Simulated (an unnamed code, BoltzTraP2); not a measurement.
# Band extrema and thermoelectric coefficients of ZnGeP2, part 2 of 3

How do electrons and holes move in ZnGeP2? Find the band edges, their curvature and the transport coefficients against doping.

unnamed code; DFT LDA, scalar-relativistic, plane waves, PAW.

So far, gap on the ground-state mesh (eV): step 3 (relaxing the structure, k-mesh 12×12×8, smearing width 0.1 …) 0.114; step 4 (k-mesh 10×10×8, smearing width 0.01 eV) 0.114. The relaxed cell has a = 3.769, c = 5.395 Å (conventional setting).

### Step 5. Tighter thresholds

The runs that follow take small differences, which need a base closer to rest than an ordinary relaxation gives.

File input.yaml:

```yaml
crystal:
  lattice:
    - [3.7693396932, 0.0, 0.0]
    - [0.0, 3.7693396932, 0.0]
    - [0.0, 0.0, 5.3947004286]
  atoms:
    - { symbol: Zn, position: [0.0, 0.0, 0.0] }
    - { symbol: Ge, position: [0.5, 0.5, 0.5] }
    - { symbol: P, position: [0.0, 0.5, 0.2436769429] }
    - { symbol: P, position: [0.5, 0.0, 0.7563230571] }
kpoints:
  mp_grid: { grid: [10, 10, 8] }
hamiltonian:
  xc: lda
scf:
  occupations: { method: gaussian, width: 0.01 }
output:
  forces: true
  stress: true
  eigenvalues: true
  write_density: true
  write_potential: true
  elf: true
  volumetric_format: npy
relax:
  adjacent_minimum: "off"
  f_tol: 0.001
  max_steps: 60
  cell: { stress_tol: 0.01 }
```

Command:

```sh
> dft run input.yaml --threads 2 --pin off --max-ram 5120MiB --backend cpu --events-out ev --progress --plain --runs-dir out
```

Numbers of over 12 decimals in the logs are rounded to 6 here.

The log of the run:

```text
[...]
Crystal: 4 atoms, lattice volume = 76.647 Å³
Basis set: ecut = 420 eV, 1475 PW (Γ)
Bands: 22, of which v1, the nominal top of the filled ones, is band 18 counted from 1 (17 counted from 0)
Symmetry: 8 space group operations
[...]
k-points: 105 of 800 (time reversal used)
[...]
SCF iter   1: F=—  HF=-8914.674216 eV  |F-HF|=—  |Δ(HF+E_count)|=         —  Δρ=5.29e-3  dr2=1.64e-2  ethr=1.77e-3  ⟨swp⟩=7.0  Hψ=12568  notcnv=0
[...]
SCF iter   8: F=-8914.666513 eV  HF=-8914.666513 eV  |F-HF|=2.12e-8  |Δ(HF+E_count)|=   5.74e-8  Δρ=6.54e-6  dr2=2.11e-8  ethr=2.78e-10  ⟨swp⟩=10.0  Hψ=17300  notcnv=0
SCF 1 converged in 8 iterations: F = -8914.666513 eV  dr2 = 2.11e-8
[...]
relax step   1: F+E_penalty+E_count = -8914.66651327 eV  Δ(F+E_penalty+E_count) = +0.000e0 eV  max|allowed force component| = 1.664e-3 eV/Å  Δτ_max = 0.0000 Å  P = -0.022 GPa  Ω = 76.647 Å³  (8 SCF iters, dr2 threshold 1.00e-7 eV, accepted)
Crystal: 4 atoms, lattice volume = 76.635 Å³
[...]
SCF iter   4: F=-8914.666519 eV  HF=-8914.666519 eV  |F-HF|=4.00e-10  |Δ(HF+E_count)|=   3.06e-9  Δρ=1.07e-6  dr2=9.51e-10  ethr=4.71e-12  ⟨swp⟩=7.7  Hψ=15155  notcnv=0
SCF 2 converged in 4 iterations: F = -8914.666519 eV  dr2 = 9.51e-10
relax step   2: F+E_penalty+E_count = -8914.66651942 eV  Δ(F+E_penalty+E_count) = -6.152e-6 eV  max|allowed force component| = 8.925e-4 eV/Å  Δτ_max = 0.0001 Å  P = -0.008 GPa  Ω = 76.635 Å³  energy of the carried Pulay correction = +4.676e-6 eV  (4 SCF iters, dr2 threshold 1.70e-9 eV, accepted)
[...]
SCF iter   6: F=-8914.666518 eV  HF=-8914.666518 eV  |F-HF|=0.00e0  |Δ(HF+E_count)|=  1.82e-12  Δρ=2.81e-8  dr2=5.15e-13  ethr=1.00e-12  ⟨swp⟩=6.6  Hψ=10627  notcnv=0
SCF 3 converged in 6 iterations: F = -8914.666518 eV  dr2 = 5.15e-13
relax step   3: F+E_penalty+E_count = -8914.66651805 eV  Δ(F+E_penalty+E_count) = +1.373e-6 eV  max|allowed force component| = 8.924e-4 eV/Å  Δτ_max = 0.0000 Å  P = -0.008 GPa  Ω = 76.635 Å³  stress off target by 9.15e-3 GPa  SCF on the basis re-selected at this cell (its energy is not comparable with the rows above)  (6 SCF iters)
[...]
SCF converged after 6 iterations
Free energy (F): -8914.666518 eV
[...]
Internal energy: -8914.666518 eV  (E = F + TS)
E sigma→0 (E₀):  -8914.666518 eV
Fermi energy:    7.893308 eV
[...]
--- Forces (eV/Å), atoms counted from 1 ---
  atom   1  Zn     0.00000000     0.00000000     0.00000000
  atom   2  Ge    -0.00000000     0.00000000     0.00000000
  atom   3  P      0.00000000     0.00000000    -0.00089238
  atom   4  P      0.00000000    -0.00000000     0.00089238
  max |Σ_I F_I| component: 1.11e-16 eV/Å
--- Stress (GPa, compression-positive) ---
       -0.008014       0.000000      -0.000000
        0.000000      -0.008014       0.000000
       -0.000000       0.000000      -0.009152
  P = ⅓ Tr σ = -0.0084 GPa (-0.084 kbar)
--- Band table (eV; the first three rows and the last of 105) ---
  k-point 0: bands = [... 14 lower, 4.3626, 7.6292, 7.8362, 7.8362, 8.1401, 8.6016, 10.5667, 11.0194]
  k-point 1: bands = [... 14 lower, 4.4244, 6.9576, 7.6099, 7.6099, 8.4490, 8.7397, 10.8815, 11.3218]
  k-point 2: bands = [... 14 lower, 4.5957, 5.9587, 7.1240, 7.1240, 8.5659, 9.0647, 11.2214, 11.5932]
  k-point 104: bands = [... 14 lower, 3.1524, 3.7404, 3.7404, 4.3187, 11.0565, 11.8313, 11.8313, 12.7786]
--- Relaxed structure (2 steps of the walk, 2 accepted, 1 SCFs on fresh bases) ---
[...]
cell:  # Å, volume = 76.6352 Å³
    - [3.769228, 0, 0]
    - [0, 3.769228, 0.0]
    - [0, 0.0, 5.394152]
  atoms:
    - { symbol: Zn, position: [0, 0, 0] }
    - { symbol: Ge, position: [0.5, 0.5, 0.500000] }
    - { symbol: P, position: [0, 0.5, 0.243663] }
    - { symbol: P, position: [0.5, 0, 0.756337] }
```

The job ended after 35 s (2 threads of Arm Neoverse V1, shared host; peak memory 0.45 GiB).

Little changed from the start: no atom moved by 0.005 Å and no cell edge by 0.1 %.

Numbers from this step:

* pressure: -0.008393 GPa
* gap on the ground-state mesh: 0.1141 eV
* direct gap on the ground-state mesh: 0.3038 eV

Electrostatic potential energy in the ac plane at fractional y = 0.000, with atoms of Zn and P within 0.2 Å of it. With pseudopotentials it is smooth inside the atoms' cores, unlike the true potential.

Ten even steps from '_' (-54 eV) to '@' (12 eV), each cell a mean:
```
::--==##%%@@%%%%%%@@%%**==::
--==++%%%%%%****##%%%%##++==
****##%%##++::..--**%%%%##**
%%@@@@%%**::______--##%%@@@@
@@@@@@%%++..______::**@@@@@@
@@@@@@%%**::______--##@@@@@@
@@@@@@@@%%++::..--**%%@@@@@@
@@@@@@@@%%##******%%@@@@@@@@
@@@@@@@@@@@@%%%%%%@@@@@@@@@@
@@@@@@@@@@@@@@@@@@@@@@@@@@@@
@@@@@@@@@@@@@@@@@@@@@@@@@@@@
@@@@@@@@@@@@@@@@@@@@@@@@@@@@
@@@@@@@@@@@@@@@@@@@@@@@@@@@@
@@@@@@@@@@@@@@@@@@@@@@@@@@@@
@@@@@@@@@@@@@@@@@@@@@@@@@@@@
@@@@@@@@@@@@@@@@@@@@@@@@@@@@
####%%@@@@@@@@@@@@@@@@@@%%##
====**%%@@@@@@@@@@@@@@%%++==
::--==##@@@@@@@@@@@@@@**==--
..::==**%%@@@@@@@@@@%%**--::
```
Columns run along a (3.8 Å; values clipped at the 3rd and 97th percentile), rows up along c (5.4 Å). Atoms in or near the plane, at fractional coordinates: Zn at (0.00, 0.00), P at (0.50, 0.76).

Valence density in the ac plane at fractional y = 0.000, with atoms of Zn and P within 0.2 Å of it. It is the smooth field of the valence electrons, not physical close to the nuclei.

Values in e/Å³, 20 rows by 14 columns, each cell a mean:
```
22 10  2  1  0  0  0  0  0  0  0  1  3 13
 5  3  1  1  1  1  1  1  1  1  1  1  1  3
 1  1  1  1  1  1  1  1  1  1  1  1  1  1
 0  0  0  1  1  1  0  0  1  1  1  0  0  0
 0  0  0  0  1  1  0  0  0  1  1  0  0  0
 0  0  0  0  1  1  0  0  0  1  1  0  0  0
 0  0  0  0  0  1  1  1  1  1  0  0  0  0
 0  0  0  0  0  0  1  1  1  0  0  0  0  0
 0  0  0  0  0  0  0  0  0  0  0  0  0  0
 0  0  0  0  0  0  0  0  0  0  0  0  0  0
 0  0  0  0  0  0  0  0  0  0  0  0  0  0
 0  0  0  0  0  0  0  0  0  0  0  0  0  0
 0  0  0  0  0  0  0  0  0  0  0  0  0  0
 0  0  0  0  0  0  0  0  0  0  0  0  0  0
 0  0  0  0  0  0  0  0  0  0  0  0  0  0
 0  0  0  0  0  0  0  0  0  0  0  0  0  0
 1  0  0  0  0  0  0  0  0  0  0  0  0  1
 3  2  1  0  0  0  0  0  0  0  0  0  1  2
17  8  2  0  0  0  0  0  0  0  0  1  3 10
38 17  3  1  0  0  0  0  0  0  0  1  5 22
```
Columns run along a (3.8 Å), rows up along c (5.4 Å). Atoms in or near the plane, at fractional coordinates: Zn at (0.00, 0.00), P at (0.50, 0.76).

ELF in the ac plane at fractional y = 0.000, with atoms of Zn and P within 0.2 Å of it. It is the smooth field of the valence electrons, not physical close to the nuclei.

Ten even steps from '_' (0.00) to '@' (0.91), each cell a mean:
```
____..::==##%%%%%%##==::____
____..==##@@@@%%@@@@**--..__
..::--**@@@@##++%%@@@@++::..
::::++%%@@%%..__--@@@@%%==::
::--**@@@@++____..##@@%%++--
::--**%%%%++____..**%%%%++::
..::==####**==--++####**==..
__..::++**##########**==::__
____..--==****##**++==::..__
______..::--======--::______
________....::::::..________
______________..____________
____________________________
......__________________....
::::....______________....::
::::::....__________..::::::
::::::::....______....::::::
__..::::::..........::::....
____..::::::::::::::::::____
______::::==++++++==::..____
```
Columns run along a (3.8 Å), rows up along c (5.4 Å). Atoms in or near the plane, at fractional coordinates: Zn at (0.00, 0.00), P at (0.50, 0.76).

### Step 6. Band mesh and path

Transport needs the bands over the whole zone. They are solved at fixed density on 16×16×12 points, with empty bands.

File input.yaml:

```yaml
crystal:
  lattice:
    - [3.7692282571, 0.0, 0.0]
    - [0.0, 3.7692282571, 0.0]
    - [0.0, 0.0, 5.3941519332]
  atoms:
    - { symbol: Zn, position: [0.0, 0.0, 0.0] }
    - { symbol: Ge, position: [0.5, 0.5, 0.5] }
    - { symbol: P, position: [0.0, 0.5, 0.2436626306] }
    - { symbol: P, position: [0.5, 0.0, 0.7563373694] }
kpoints:
  mp_grid: { grid: [10, 10, 8] }
  band_path:
    path:
      - [[0.0, 0.0, 0.0], [0.0, 0.5, 0.0], [0.5, 0.5, 0.0], [0.0, 0.0, 0.0], [0.0, 0.0, 0.5], [0.0, 0.5, 0.5], [0.5, 0.5, 0.5], [0.0, 0.0, 0.5]]
      - [[0.0, 0.5, 0.0], [0.0, 0.5, 0.5]]
      - [[0.5, 0.5, 0.0], [0.5, 0.5, 0.5]]
    npoints: 8
hamiltonian:
  xc: lda
scf:
  occupations: { method: gaussian, width: 0.01 }
  n_extra_bands: 10
output:
  eigenvalues: true
  boltztrap: { nscf_kmesh: [16, 16, 12] }
checkpoint:
  read: start.run
  write: ck
  compress: false
  write_wavefunctions: false
  write_every: 100000
```

The log of the run:

```text
[...]
Crystal: 4 atoms, lattice volume = 76.635 Å³
Basis set: ecut = 420 eV, 1475 PW (Γ)
Bands: 28, of which v1, the nominal top of the filled ones, is band 18 counted from 1 (17 counted from 0)
Symmetry: 8 space group operations
[...]
k-points: 105 of 800 (time reversal used)
[...]
SCF iter   3: F=-8914.666518 eV  HF=-8914.666518 eV  |F-HF|=3.20e-10  |Δ(HF+E_count)|=  4.62e-10  Δρ=5.28e-7  dr2=1.96e-10  ethr=2.00e-12  ⟨swp⟩=1.0  Hψ=6872  notcnv=0
SCF 1 converged in 3 iterations: F = -8914.666518 eV  dr2 = 1.96e-10
[...]
NSCF: frozen V_eff on 75 k-points
[...]
SCF converged after 3 iterations
Free energy (F): -8914.666518 eV
[...]
Internal energy: -8914.666518 eV  (E = F + TS)
E sigma→0 (E₀):  -8914.666518 eV
Fermi energy:    7.893310 eV
[...]
--- Band table (eV; the first three rows and the last of 105) ---
  k-point 0: bands = [... 14 lower, 4.3626, 7.6292, 7.8362, 7.8362, 8.1401, 8.6016, 10.5667, 11.0194, ... 6 higher]
  k-point 1: bands = [... 14 lower, 4.4244, 6.9576, 7.6099, 7.6099, 8.4490, 8.7397, 10.8815, 11.3218, ... 6 higher]
  k-point 2: bands = [... 14 lower, 4.5957, 5.9587, 7.1240, 7.1240, 8.5659, 9.0647, 11.2214, 11.5932, ... 6 higher]
  k-point 104: bands = [... 14 lower, 3.1524, 3.7404, 3.7404, 4.3187, 11.0565, 11.8313, 11.8313, 12.7786, ... 6 higher]
```

Elapsed: 41 s, on 2 threads; peak memory 0.56 GiB; 82 s of CPU time.

The electronic bands at the labelled points (eV, zero at the Fermi level of the run; v1 is the highest filled band, c1 the lowest empty one):

| point | v4 | v3 | v2 | v1 | c1 | c2 | c3 | c4 |
| --- | --- | --- | --- | --- | --- | --- | --- | --- |
| Γ | -3.53 | -0.26 | -0.06 | -0.06 | 0.25 | 0.71 | 2.67 | 3.13 |
| halfway | -3.12 | -2.79 | -1.83 | -0.29 | 0.92 | 3.19 | 3.55 | 3.72 |
| X | -4.32 | -3.87 | -2.52 | -0.76 | 1.40 | 4.09 | 4.18 | 4.43 |
| halfway | -4.25 | -3.59 | -3.53 | -2.22 | 1.59 | 2.62 | 2.72 | 3.63 |
| M | -4.34 | -3.29 | -3.29 | -2.33 | 0.52 | 1.00 | 1.00 | 2.15 |
| halfway | -4.50 | -3.29 | -2.20 | -1.88 | 1.37 | 2.98 | 4.19 | 4.81 |
| Γ | -3.53 | -0.26 | -0.06 | -0.06 | 0.25 | 0.71 | 2.67 | 3.13 |
| halfway | -3.30 | -1.94 | -0.77 | -0.77 | 0.67 | 1.17 | 3.33 | 3.70 |
| Z | -2.95 | -2.95 | -1.45 | -1.45 | 0.89 | 1.26 | 3.57 | 4.22 |
| halfway | -2.73 | -2.46 | -1.93 | -1.09 | 1.26 | 3.30 | 3.66 | 3.96 |
| R | -2.48 | -1.98 | -1.15 | -0.63 | 0.06 | 2.31 | 3.45 | 3.48 |
| halfway | -4.56 | -2.81 | -2.79 | -2.08 | 2.19 | 3.07 | 3.39 | 4.34 |
| A | -4.74 | -4.15 | -4.15 | -3.58 | 3.16 | 3.94 | 3.94 | 4.88 |
| halfway | -4.16 | -3.75 | -1.59 | -1.45 | 2.23 | 2.65 | 4.59 | 4.62 |
| Z | -2.95 | -2.95 | -1.45 | -1.45 | 0.89 | 1.26 | 3.57 | 4.22 |
| jump to X | -4.32 | -3.87 | -2.52 | -0.76 | 1.40 | 4.09 | 4.18 | 4.43 |
| halfway | -3.21 | -2.50 | -2.40 | -0.70 | 0.97 | 3.58 | 3.63 | 3.77 |
| R | -2.48 | -1.98 | -1.15 | -0.63 | 0.06 | 2.31 | 3.45 | 3.48 |
| jump to M | -4.34 | -3.29 | -3.29 | -2.33 | 0.52 | 1.00 | 1.00 | 2.15 |
| halfway | -4.57 | -3.76 | -3.76 | -2.98 | 1.50 | 2.13 | 2.13 | 3.41 |
| A | -4.74 | -4.15 | -4.15 | -3.58 | 3.16 | 3.94 | 3.94 | 4.88 |

The path shows an indirect gap of 0.11 eV (valence top at Γ, conduction bottom at R). The least direct gap is 0.30 eV.

### Step 7. Effective masses

Central differences along 13 directions give the curvature at each extremum. Two step lengths are used, which the caption names.

input.yaml, the sections that differ from step 6:

```yaml
kpoints:
  mp_grid: { grid: [10, 10, 8] }
output:
  eigenvalues: true
  eigenstates:
    kpoints:
      - [0.0, -0.5, -0.5]
      - [0.00479913, -0.5, -0.5]
      - [0.0, -0.49520087, -0.5]
      - [0.0, -0.5, -0.493131952]
      - [0.003393498, -0.496606502, -0.5]
      - [0.003393498, -0.503393498, -0.5]
      - [0.003393498, -0.5, -0.495143557]
      - [0.003393498, -0.5, -0.504856443]
      [... 257 more points cut here ...]
# crystal, hamiltonian, scf, checkpoint: as in step 6
```

The log of the run:

```text
[...]
Crystal: 4 atoms, lattice volume = 76.635 Å³
Basis set: ecut = 420 eV, 1475 PW (Γ)
Bands: 28, of which v1, the nominal top of the filled ones, is band 18 counted from 1 (17 counted from 0)
Symmetry: 8 space group operations
[...]
k-points: 105 of 800 (time reversal used)
[...]
SCF iter   3: F=-8914.666518 eV  HF=-8914.666518 eV  |F-HF|=3.20e-10  |Δ(HF+E_count)|=  4.62e-10  Δρ=5.28e-7  dr2=1.96e-10  ethr=2.00e-12  ⟨swp⟩=1.0  Hψ=6872  notcnv=0
SCF 1 converged in 3 iterations: F = -8914.666518 eV  dr2 = 1.96e-10
[...]
SCF converged after 3 iterations
Free energy (F): -8914.666518 eV
[...]
Internal energy: -8914.666518 eV  (E = F + TS)
E sigma→0 (E₀):  -8914.666518 eV
Fermi energy:    7.893310 eV
[...]
--- Band table (eV; the first three rows and the last of 105) ---
  k-point 0: bands = [... 14 lower, 4.3626, 7.6292, 7.8362, 7.8362, 8.1401, 8.6016, 10.5667, 11.0194, ... 6 higher]
  k-point 1: bands = [... 14 lower, 4.4244, 6.9576, 7.6099, 7.6099, 8.4490, 8.7397, 10.8815, 11.3218, ... 6 higher]
  k-point 2: bands = [... 14 lower, 4.5957, 5.9587, 7.1240, 7.1240, 8.5659, 9.0647, 11.2214, 11.5932, ... 6 higher]
  k-point 104: bands = [... 14 lower, 3.1524, 3.7404, 3.7404, 4.3187, 11.0565, 11.8313, 11.8313, 12.7786, ... 6 higher]
```

The job ended after 35 s (2 threads; peak memory 0.52 GiB; 70 s of CPU time).

Numbers from this step:

* gap: 0.1141 eV
* least direct gap at the extrema: 0.3038 eV

Principal masses from central differences at 0.008 and 0.03 1/Å; none where several bands meet, where no mass tensor could be fitted or where the gap at the point is too small for a parabola. Band extrema:

| band | point | k1 | k2 | k3 | valleys in the zone | degeneracy | E - E_VBM (eV) | direct gap there (eV) | m1 (m_e) | m2 (m_e) | m3 (m_e) | DOS mass of one valley (m_e) | conductivity mass (m_e) | non-parabolicity (1/eV) |
| --- | --- | --- | --- | --- | --- | --- | --- | --- | --- | --- | --- | --- | --- | --- |
| conduction | R | 0 | -0.5 | -0.5 | 2 | 1 | 0.1141 | 0.683 | 0.111 | 0.18 | 0.205 | 0.16 | 0.154 | 0.58 |
| conduction | Γ | 0 | 0 | 0 | 1 | 1 | 0.3038 | 0.3038 | 0.0662 | 0.0662 | 0.0847 | 0.0719 | 0.0714 | 3.4 |
| conduction | M | -0.5 | -0.5 | 0 | 1 | 1 | 0.5766 | 2.854 | 0.296 | 1.12 | 1.12 | 0.717 | 0.58 | - |
| valence | Γ | 0 | 0 | 0 | 1 | 2 | 0 | 0.3038 | - | - | - | - | - | - |
| valence | R | 0 | -0.5 | -0.5 | 2 | 1 | -0.5689 | 0.683 | 0.152 | 0.997 | 3.61 | 0.819 | 0.382 | - |

Cartesian directions of the cell. Directional masses, by row:

| band | point | branch from the edge | offset from the edge (eV) | m along 100 (m_e) | m along 010 (m_e) | m along 001 (m_e) | m along 110 (m_e) | m along 101 (m_e) | m along 011 (m_e) | m along 111 (m_e) |
| --- | --- | --- | --- | --- | --- | --- | --- | --- | --- | --- |
| conduction | R | 1 | 0 | 0.111 | 0.205 | 0.18 | 0.144 | 0.137 | 0.192 | 0.154 |
| conduction | Γ | 1 | 0 | 0.0663 | 0.0663 | 0.0846 | 0.0661 | 0.0744 | 0.0744 | 0.0714 |
| conduction | M | 1 | 0 | 1.1 | 1.1 | 0.295 | 1.13 | 0.468 | 0.468 | 0.581 |
| valence | Γ | 1 | 0 | 3.21 | 3.21 | 0.321 | 0.34 | 0.584 | 0.584 | 0.334 |
| valence | Γ | 2 | 0 | 0.0537 | 0.0537 | 0.321 | 0.0624 | 0.0928 | 0.0928 | 0.0859 |
| valence | R | 1 | 0 | 0.152 | 0.997 | 3.59 | 0.264 | 0.292 | 1.57 | 0.382 |

Band alignment, in eV, zero at the valence-band maximum:

|  | energy (eV) |
| --- | --- |
| conduction R | 0.11 |
| conduction Γ | 0.30 |
| conduction M | 0.58 |
| valence Γ | 0.00 |
| valence Γ | 0.00 |
| valence R | -0.57 |

The refined gap is 0.114 eV, within a few meV of the value on the ground-state mesh.

[end of part 2 of 3]

[Launcher and loader lines and one remark on files are left out of these logs.]

[Logs are printed without paths, hosts, clocks, repeated set-up lines and the standing remarks that a program may print on its own settings, such as how far it seeks lower states.]

[Hosts, paths, dates, database ids (printed as entryN), source tags and the programs' standing remarks are cut or masked in the printed files.]
